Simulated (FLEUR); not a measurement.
# Fixed-spin-moment curve of VS2 with FLEUR, part 2 of 2

Aim: the energy of VS2 as a function of its total spin moment.

FLEUR MaX-R8.1; PBE; all-electron FLAPW, Dirac cores, scalar-relativistic bands.

So far, magnetization (μB): step 2 (unconstrained state) 0.633.

## (4) Moment fixed at 0.616 μB

Two Fermi energies hold the total moment; the run starts from the free run's density.

inp.xml reads:

```
<?xml version="1.0" encoding="UTF-8" standalone="no"?>
<fleurInput fleurInputVersion="0.39">
   <comment>
      VS2
   </comment>
   <calculationSetup>
      <cutoffs Kmax="4.36" Gmax="13.1" GmaxXC="13.1" numbands="0"/>
      <scfLoop itmax="130" minDistance="0.00002" maxIterBroyd="15" imix="Anderson" alpha="0.05" precondParam="0.0" spinf="2.0" sdNocoIR="T"/>
      <coreElectrons ctail="T" frcor="F" kcrel="0" coretail_lmax="0"/>
      <xcFunctional name="pbe" relativisticCorrections="F"/>
      <magnetism jspins="2" fixed_moment="0.616"/>
      <soc l_soc="F" theta="0.0" phi="0.0" spav="F"/>
      <expertModes spex="0" secvar="F"/>
      <geometryOptimization l_f="F" forcealpha="1.0" forcemix="BFGS" epsdisp="0.00001" epsforce="0.00001"/>
      <ldaU l_linMix="F" mixParam="0.05" spinf="1.0"/>
   </calculationSetup>
   <cell>
      <bzIntegration valenceElectrons="25.0" mode="hist" fermiSmearingEnergy="0.00293995">
         <kPointListSelection listName="default-1"/>
         <xi:include xmlns:xi="http://www.w3.org/2001/XInclude" href="kpts.xml"> </xi:include>
      </bzIntegration>
      <xi:include xmlns:xi="http://www.w3.org/2001/XInclude" href="sym.xml"> </xi:include>
      <bulkLattice scale="1.0">
         <bravaisMatrix>
            <row-1>    6.1787717991218489     0.0000000000377945     0.0000000000000000</row-1>
            <row-2>   -3.0893858995892707     5.3509733421994046     0.0000000000000000</row-2>
            <row-3>    0.0000000000000000     0.0000000000000000    11.2118807228957618</row-3>
         </bravaisMatrix>
      </bulkLattice>
   </cell>
   <atomSpecies>
      <species name="Vanadium (2.001" element="V" atomicNumber="23">
         <mtSphere radius="2.63" gridPoints="869" logIncrement="0.014"/>
         <atomicCutoffs lmax="10" lnonsphr="8"/>
         <electronConfig flipSpins="F">
            <coreConfig>(1s1/2) (2s1/2) (2p1/2) (2p3/2)</coreConfig>
            <valenceConfig>(3s1/2) (3p1/2) (3p3/2) (4s1/2) (3d3/2) (3d5/2)</valenceConfig>
            <stateOccupation state="(3d3/2)" spinUp="0.7005" spinDown="0.4995"/>
            <stateOccupation state="(3d5/2)" spinUp="1.8" spinDown="0.0"/>
         </electronConfig>
         <energyParameters s="4" p="4" d="3" f="4"/>
         <lo type="SCLO" l="0" n="3" eDeriv="0"/>
         <lo type="SCLO" l="1" n="3" eDeriv="0"/>
      </species>
      <species name="Sulfur (S)" element="S" atomicNumber="16">
         <mtSphere radius="1.72" gridPoints="569" logIncrement="0.02"/>
         <atomicCutoffs lmax="6" lnonsphr="4"/>
         <electronConfig flipSpins="F">
            <coreConfig>(1s1/2) (2s1/2) (2p1/2) (2p3/2)</coreConfig>
            <valenceConfig>(3s1/2) (3p1/2) (3p3/2)</valenceConfig>
            <stateOccupation state="(3p1/2)" spinUp="0.666667" spinDown="0.666667"/>
            <stateOccupation state="(3p3/2)" spinUp="1.333333" spinDown="1.333333"/>
         </electronConfig>
         <energyParameters s="3" p="3" d="3" f="4"/>
      </species>
   </atomSpecies>
   <atomGroups>
      <atomGroup species="Vanadium (2.001">
         <relPos label="                   1">.0000000000 .0000000000 .0000000000</relPos>
         <force calculate="T" relaxXYZ="TTT"/>
      </atomGroup>
      <atomGroup species="Sulfur (S)">
         <relPos label="                   2">-1.000/3.000 1.000/3.000 -.2393766700</relPos>
         <relPos label="                   3">1.000/3.000 -1.000/3.000 .2393766700</relPos>
         <force calculate="T" relaxXYZ="TTT"/>
      </atomGroup>
   </atomGroups>
   <output dos="F" band="F" slice="F">
      <bandDOS minEnergy="-.5*Htr" maxEnergy="0.5*Htr" sigma="0.015" storeEVData="T"/>
      <plotting iplot="0" polar="F">
         <plot TwoD="T" vec1="  1.0  0.0  0.0" vec2="  0.0  1.0  0.0" vec3="  0.0  0.0  1.0" zero="  0.0  0.0  0.0" file="plot"/>
      </plotting>
      <moessbauerParams electricFieldGradient="F" isomerShift="F" coreHyperfine="F" valenceHyperfine="F"/>
   </output>
</fleurInput>
```

Launch:

```
$ OMP_NUM_THREADS=1 mpirun -n 4 fleur_MPI > fleur.log
```

The program printed:

```text
[banner, memory and clock lines left out]
Welcome to FLEUR        (www.flapw.de)
      MaX-Release 8.1          (www.max-centre.eu)

 ========== k-point set info ==========
 Selected k-point list: default-1
 k-point list type: mesh
 0 x 0 x 0
 Number of k points: 36

 [... set-up left out ...]
 Iteration:     1   Distance:       0.14359465 me/bohr^3
 Iteration:     2   Distance:       0.13774295 me/bohr^3
 Iteration:     3   Distance:       0.04177723 me/bohr^3
 Iteration:     4   Distance:       0.02384326 me/bohr^3
 Iteration:     5   Distance:       0.00477617 me/bohr^3
 Iteration:     6   Distance:       0.00437105 me/bohr^3
 Iteration:     7   Distance:       0.00178135 me/bohr^3
 Iteration:     8   Distance:       0.00078514 me/bohr^3
 Iteration:     9   Distance:       0.00079010 me/bohr^3
 Iteration:    10   Distance:       0.00025371 me/bohr^3
 Iteration:    11   Distance:       0.00011603 me/bohr^3
 Iteration:    12   Distance:       0.00007066 me/bohr^3
 Iteration:    13   Distance:       0.00001278 me/bohr^3

 ********************************************************************
 Run finished successfully
 Stop message:
   all done
 ********************************************************************

--- out.xml (last complete iteration) ---
<iteration numberForCurrentRun="   13" overallNumber="   41">
         [... left out ...]
         <bandgap value="0.0014499879" units="eV"/>
         <sumValenceSingleParticleEnergies value="-5.3036843379" units="Htr"/>
         <bandgap value="0.0000000000" units="eV"/>
         <sumValenceSingleParticleEnergies value="-10.6330405313" units="Htr"/>
         <FermiEnergy value="0.2408307269" units="Htr"/>
         <FixedTotalMoment fermiEnergyUp="0.2405202245" fermiEnergyDown="0.2408307269" units="Htr"/>
         [... left out ...]
         <magneticMomentsInMTSpheres units="muBohr">
            <globalMagMoment atomType="1" vec="0.00000   0.00000   0.64930"/>
            <globalMagMoment atomType="2" vec="0.00000   0.00000  -0.02371"/>
         </magneticMomentsInMTSpheres>
         [... left out ...]
         <totalEnergy value="    -1747.8096495500" units="Htr">
            <sumOfEigenvalues value="    -1000.3016860992">
               <coreElectrons value="-989.6686455680"/>
               <valenceElectrons value="-10.6330405313"/>
            </sumOfEigenvalues>
         [... left out ...]
            <freeEnergy value="-1747.8109482090"/>
            <extrapolationTo0K value="-1747.8102988795"/>
         </totalEnergy>
         <densityConvergence units="me/bohr^3">
            <chargeDensity spin="1" distance="0.0000093506"/>
            <chargeDensity spin="2" distance="0.0000063885"/>
            <overallChargeDensity distance="0.0000096553"/>
            <spinDensity distance="0.0000127777"/>
         </densityConvergence>
      </iteration>
```

It took 19 s on 4 MPI ranks of AMD EPYC 9R14 (Zen 4), shared host; peak memory 0.3 GiB.

Read from the output:

| Item | Value |
| --- | --- |
| magnetization | 0.616 μB |

Its energy lies +0.0 meV a cell from the free run's.

## (5) Moment fixed at 0.771 μB

Changes to inp.xml since step 4:

```diff
@@ -10,3 +10,3 @@
       <xcFunctional name="pbe" relativisticCorrections="F"/>
-      <magnetism jspins="2" fixed_moment="0.616"/>
+      <magnetism jspins="2" fixed_moment="0.771"/>
       <soc l_soc="F" theta="0.0" phi="0.0" spav="F"/>
```

The program printed:

```text
[banner, memory and clock lines left out]
Welcome to FLEUR        (www.flapw.de)
      MaX-Release 8.1          (www.max-centre.eu)

 ========== k-point set info ==========
 Selected k-point list: default-1
 k-point list type: mesh
 0 x 0 x 0
 Number of k points: 36

 [... set-up left out ...]
 Iteration:     1   Distance:       1.17829166 me/bohr^3
 Iteration:     2   Distance:       1.12887008 me/bohr^3
 Iteration:     3   Distance:       0.30420941 me/bohr^3
 Iteration:     4   Distance:       0.18980281 me/bohr^3
 Iteration:     5   Distance:       0.06915263 me/bohr^3
[...]
<sumOfEigenvalues value="    -1000.2768458839">
               <coreElectrons value="-989.6503026478"/>
               <valenceElectrons value="-10.6265432361"/>
            </sumOfEigenvalues>
         [... left out ...]
            <freeEnergy value="-1747.8108400180"/>
            <extrapolationTo0K value="-1747.8102907861"/>
         </totalEnergy>
         <densityConvergence units="me/bohr^3">
            <chargeDensity spin="1" distance="0.0000062152"/>
            <chargeDensity spin="2" distance="0.0000043642"/>
            <overallChargeDensity distance="0.0000051763"/>
            <spinDensity distance="0.0000094104"/>
         </densityConvergence>
      </iteration>
```

It took 26 s on 4 MPI ranks; peak memory 0.31 GiB; 1.7 min of CPU time.

Numbers from this step:

```
magnetization : 0.771 μB
```

Its energy lies +3.0 meV a cell from the free run's.

## (6) Moment fixed at 0.462 μB

Changes to inp.xml since step 5:

```diff
@@ -10,3 +10,3 @@
       <xcFunctional name="pbe" relativisticCorrections="F"/>
-      <magnetism jspins="2" fixed_moment="0.771"/>
+      <magnetism jspins="2" fixed_moment="0.462"/>
       <soc l_soc="F" theta="0.0" phi="0.0" spav="F"/>
```

The program printed:

```text
[banner, memory and clock lines left out]
Welcome to FLEUR        (www.flapw.de)
      MaX-Release 8.1          (www.max-centre.eu)

 ========== k-point set info ==========
 Selected k-point list: default-1
 k-point list type: mesh
 0 x 0 x 0
 Number of k points: 36

 [... set-up left out ...]
 Iteration:     1   Distance:       1.46364505 me/bohr^3
 Iteration:     2   Distance:       1.40521257 me/bohr^3
 Iteration:     3   Distance:       0.41956675 me/bohr^3
 Iteration:     4   Distance:       0.24812140 me/bohr^3
 Iteration:     5   Distance:       0.14546992 me/bohr^3
[...]
<sumOfEigenvalues value="    -1000.3184157868">
               <coreElectrons value="-989.6820336485"/>
               <valenceElectrons value="-10.6363821383"/>
            </sumOfEigenvalues>
         [... left out ...]
            <freeEnergy value="-1747.8108465293"/>
            <extrapolationTo0K value="-1747.8100311492"/>
         </totalEnergy>
         <densityConvergence units="me/bohr^3">
            <chargeDensity spin="1" distance="0.0000120291"/>
            <chargeDensity spin="2" distance="0.0000082821"/>
            <overallChargeDensity distance="0.0000129800"/>
            <spinDensity distance="0.0000160656"/>
         </densityConvergence>
      </iteration>
```

Run time: 27 s. Hardware: 4 MPI ranks; peak memory 0.29 GiB; 1.8 min of CPU time.

Read from the output:

```yaml
magnetization: 0.462 μB
```

Its energy lies +2.8 meV a cell from the free run's.

## (7) Another try

An input with a fault is tried, to see how the program answers.

inp.xml reads:

```
<?xml version="1.0" encoding="UTF-8" standalone="no"?>
<fleurInput fleurInputVersion="0.39">
   <comment>
      VS2
   </comment>
   <calculationSetup>
      <cutoffs Kmax="4.36" Gmax="13.1" GmaxXC="13.1" numbands="0"/>
      <scfLoop itmax="50" minDistance="0.00002" maxIterBroyd="15" imix="Anderson" alpha="0.05" precondParam="0.0" spinf="2.0" sdNocoIR="T"/>
      <coreElectrons ctail="T" frcor="F" kcrel="0" coretail_lmax="0"/>
      <xcFunctional name="pbe" relativisticCorrections="F"/>
      <magnetism jspins="2"/>
      <soc l_soc="F" theta="0.0" phi="0.0" spav="F"/>
      <expertModes spex="0" secvar="F"/>
      <geometryOptimization l_f="F" forcealpha="1.0" forcemix="BFGS" epsdisp="0.00001" epsforce="0.00001"/>
      <ldaU l_linMix="F" mixParam="0.05" spinf="1.0"/>
   </calculationSetup>
   <cell>
      <bzIntegration valenceElectrons="25.0" mode="hist" fermiSmearingEnergy="0.00293995">
         <kPointListSelection listName="default-1"/>
         <xi:include xmlns:xi="http://www.w3.org/2001/XInclude" href="kpts.xml"> </xi:include>
      </bzIntegration>
      <xi:include xmlns:xi="http://www.w3.org/2001/XInclude" href="sym.xml"> </xi:include>
      <bulkLattice scale="1.0">
         <bravaisMatrix>
            <row-1>    6.1787717991218489     0.0000000000377945     0.0000000000000000</row-1>
            <row-2>   -3.0893858995892707     5.3509733421994046     0.0000000000000000</row-2>
            <row-3>    0.0000000000000000     0.0000000000000000    11.2118807228957618</row-3>
         </bravaisMatrix>
      </bulkLattice>
   </cell>
   <atomSpecies>
      <species name="Vanadium (2.001" element="V" atomicNumber="23">
         <mtSphere radius="2.63" gridPoints="869" logIncrement="0.014"/>
         <atomicCutoffs lmax="10" lnonsphr="8"/>
         <electronConfig flipSpins="F">
            <coreConfig>(1s1/2) (2s1/2) (2p1/2) (2p3/2)</coreConfig>
            <valenceConfig>(3s1/2) (3p1/2) (3p3/2) (4s1/2) (3d3/2) (3d5/2)</valenceConfig>
            <stateOccupation state="(3d3/2)" spinUp="0.7005" spinDown="0.4995"/>
            <stateOccupation state="(3d5/2)" spinUp="1.8" spinDown="0.0"/>
         </electronConfig>
         <energyParameters s="4" p="4" d="3" f="4"/>
         <lo type="SCLO" l="0" n="3" eDeriv="0"/>
         <lo type="SCLO" l="1" n="3" eDeriv="0"/>
      </species>
      <species name="Sulfur (S)" element="S" atomicNumber="16">
         <mtSphere radius="1.72" gridPoints="569" logIncrement="0.02"/>
         <atomicCutoffs lmax="6" lnonsphr="4"/>
         <electronConfig flipSpins="F">
            <coreConfig>(1s1/2) (2s1/2) (2p1/2) (2p3/2)</coreConfig>
            <valenceConfig>(3s1/2) (3p1/2) (3p3/2)</valenceConfig>
            <stateOccupation state="(3p1/2)" spinUp="0.666667" spinDown="0.666667"/>
            <stateOccupation state="(3p3/2)" spinUp="1.333333" spinDown="1.333333"/>
         </electronConfig>
         <energyParameters s="3" p="3" d="3" f="4"/>
      </species>
   </atomSpecies>
   <atomGroups>
      <atomGroup species="Vanadium (2.001">
         <relPos label="                   1">.0000000000 .0000000000 .0000000000</relPos>
         <force calculate="T" relaxXYZ="TTT"/>
      </atomGroup>
      <atomGroup species="Sulfur (S)">
         <relPos label="                   2">-1.000/3.000 1.000/3.000 -.2393766700</relPos>
         <relPos label="                   3">1.000/3.000 -1.000/3.000 .2393766700</relPos>
         <force calculate="T" relaxXYZ="TTT"/>
      </atomGroup>
   </atomGroups>
   <output dos="F" band="F" slice="F">
      <bandDOS minEnergy="-.5*Htr" maxEnergy="0.5*Htr" sigma="0.015" storeEVData="T"/>
      <plotting iplot="0" polar="F">
         <plot TwoD="T" vec1="  1.0  0.0  0.0" vec2="  0.0  1.0  0.0" vec3="  0.0  0.0  1.0" zero="  0.0  0.0  0.0" file="plot"/>
      </plotting>
      <moessbauerParams electricFieldGradient="F" isomerShift="F" coreHyperfine="F" valenceHyperfine="F"/>
   </output>
</fleurInput>
```

crystal.txt reads:

```
VS2
&input film=F cartesian=F /
3.26966522751  0.00000000002  0.00000000000
-1.63483261377  2.83161314888  0.00000000000
0.00000000000  0.00000000000  5.93307177000
1.8897261246
1.0 1.0 1.0

3
23 0.00000000000  0.00000000000  0.00000000000 : 2.001
16 0.66666666667  0.33333333333  0.76062333000
16 0.33333333333  0.66666666667  0.23937667000

&kpt div1=1 div2=1 div3=1 gamma=T /
```

Launch:

```
$ OMP_NUM_THREADS=1 inpgen -f crystal.txt > inpgen.log  # inp.xml is then edited as shown
$ OMP_NUM_THREADS=4 fleur_MPI > fleur.log
```

The program printed:

```text
[banner, memory and clock lines left out]
Welcome to FLEUR        (www.flapw.de)
      MaX-Release 8.1          (www.max-centre.eu)

 ========== k-point set info ==========
 Selected k-point list: default-1
 k-point list type: mesh
 1 x 1 x 1
 Number of k points: 1

 [... set-up left out ...]
 Iteration:     1   Distance:      14.26072794 me/bohr^3
 Iteration:     2   Distance:      13.98549577 me/bohr^3
 Iteration:     3   Distance:      13.06179821 me/bohr^3
 Iteration:     4   Distance:       6.51833380 me/bohr^3
 Iteration:     5   Distance:       5.74558769 me/bohr^3
 Iteration:     6   Distance:       3.82341965 me/bohr^3
 Iteration:     7   Distance:       4.33644480 me/bohr^3
 Iteration:     8   Distance:       5.57332998 me/bohr^3
 Iteration:     9   Distance:       4.15823292 me/bohr^3
 Iteration:    10   Distance:       9.06302478 me/bohr^3
[... 27 iterations left out ...]
 Iteration:    38   Distance:       0.00370977 me/bohr^3
 Iteration:    39   Distance:       0.00958173 me/bohr^3
 Iteration:    40   Distance:       0.00218232 me/bohr^3
 Iteration:    41   Distance:       0.00052534 me/bohr^3
 Iteration:    42   Distance:       0.00023484 me/bohr^3
 Iteration:    43   Distance:       0.00004413 me/bohr^3
 Iteration:    44   Distance:       0.00004690 me/bohr^3
 Iteration:    45   Distance:       0.00003274 me/bohr^3
 Iteration:    46   Distance:       0.00002974 me/bohr^3
 Iteration:    47   Distance:       0.00001257 me/bohr^3

 ********************************************************************
 Run finished successfully
 Stop message:
   all done
 ********************************************************************

--- out.xml (last complete iteration) ---
<iteration numberForCurrentRun="   47" overallNumber="   47">
         [... left out ...]
         <bandgap value="0.0000000000" units="eV"/>
         <sumValenceSingleParticleEnergies value="-9.1588418428" units="Htr"/>
         <FermiEnergy value="0.2625536666" units="Htr"/>
         [... left out ...]
         <magneticMomentsInMTSpheres units="muBohr">
            <globalMagMoment atomType="1" vec="0.00000   0.00000   1.96861"/>
            <globalMagMoment atomType="2" vec="0.00000   0.00000  -0.03258"/>
         </magneticMomentsInMTSpheres>
         [... left out ...]
         <totalEnergy value="    -1747.3956674864" units="Htr">
            <sumOfEigenvalues value="     -996.8114491292">
               <coreElectrons value="-987.6526072864"/>
               <valenceElectrons value="-9.1588418428"/>
            </sumOfEigenvalues>
         [... left out ...]
            <freeEnergy value="-1747.4036931693"/>
            <extrapolationTo0K value="-1747.3996803278"/>
         </totalEnergy>
         <densityConvergence units="me/bohr^3">
            <chargeDensity spin="1" distance="0.0000078168"/>
            <chargeDensity spin="2" distance="0.0000059379"/>
            <overallChargeDensity distance="0.0000125733"/>
            <spinDensity distance="0.0000058852"/>
         </densityConvergence>
      </iteration>
```

Run time: 22 s. Hardware: 1 MPI rank; peak memory 0.09 GiB.

Convergence was reached, yet the input spoils the result.

The fault in the input: one k-point for a small cell.

Side by side:

| quantity | this run | first run | difference |
| --- | --- | --- | --- |
| largest moment (μB) | 1.9686 | 0.66625 | 1.30 |
| magnetization (μB) | 2.0623 | 0.6328 | 1.43 |
| free energy (eV) | -47549.28 | -47560.36 | 11.1 |

The two runs differ clearly in the magnetization: 2.06 μB against 0.633 μB.

A single point can't sample the zone of a small cell; the mesh must follow the cell's size.

## (8) The curve

The other moments were run in the same way.

The energy over the lowest by total spin moment:

| total spin moment (μB a cell) | energy over the lowest (meV a cell) |
| --- | --- |
| 0.000 | 12.0 |
| 0.154 | 10.7 |
| 0.308 | 7.22 |
| 0.462 | 2.80 |
| 0.616 | 0.0307 |
| 0.633 | 0 |
| 0.771 | 2.97 |
| 0.925 | 15.3 |
| 1.079 | 43.6 |
| 1.233 | 103 |

Table of moment, largest sphere moment by total spin moment:

| total spin moment (μB a cell) | moment, largest sphere moment (μB) |
| --- | --- |
| 0.000 | 0 |
| 0.154 | 0.166 |
| 0.308 | 0.330 |
| 0.462 | 0.492 |
| 0.616 | 0.649 |
| 0.633 | 0.666 |
| 0.771 | 0.803 |
| 0.925 | 0.951 |
| 1.079 | 1.09 |
| 1.233 | 1.17 |

## (9) What came out

```yaml
moment_of_the_free_run: 0.633 μB a cell
moment_of_the_lowest_point: 0.633 μB a cell
energy_of_the_spinless_run: 12.0 meV a cell over the lowest
```

In words: The lowest point lies 12.0 meV a cell under the spinless run, in free energy at a smearing of 0.08 eV. The point at zero is the spinless run. Opposed orders, which also have no total moment, were not run.

[Logs and program files are shortened in this print: banners, set-up blocks, solver, clock and traceback lines can be left out without a mark of their own.]

[Logs are printed without paths, hosts, clocks, repeated set-up lines and the standing remarks that a program may print on its own settings, such as how far it seeks lower states.]

[Hosts, paths, dates, database ids (printed as entryN), source tags and the programs' standing remarks are cut or masked in the printed files.]

[Where a cell is said to come from a database of computed structures, the database is the Materials Project.]
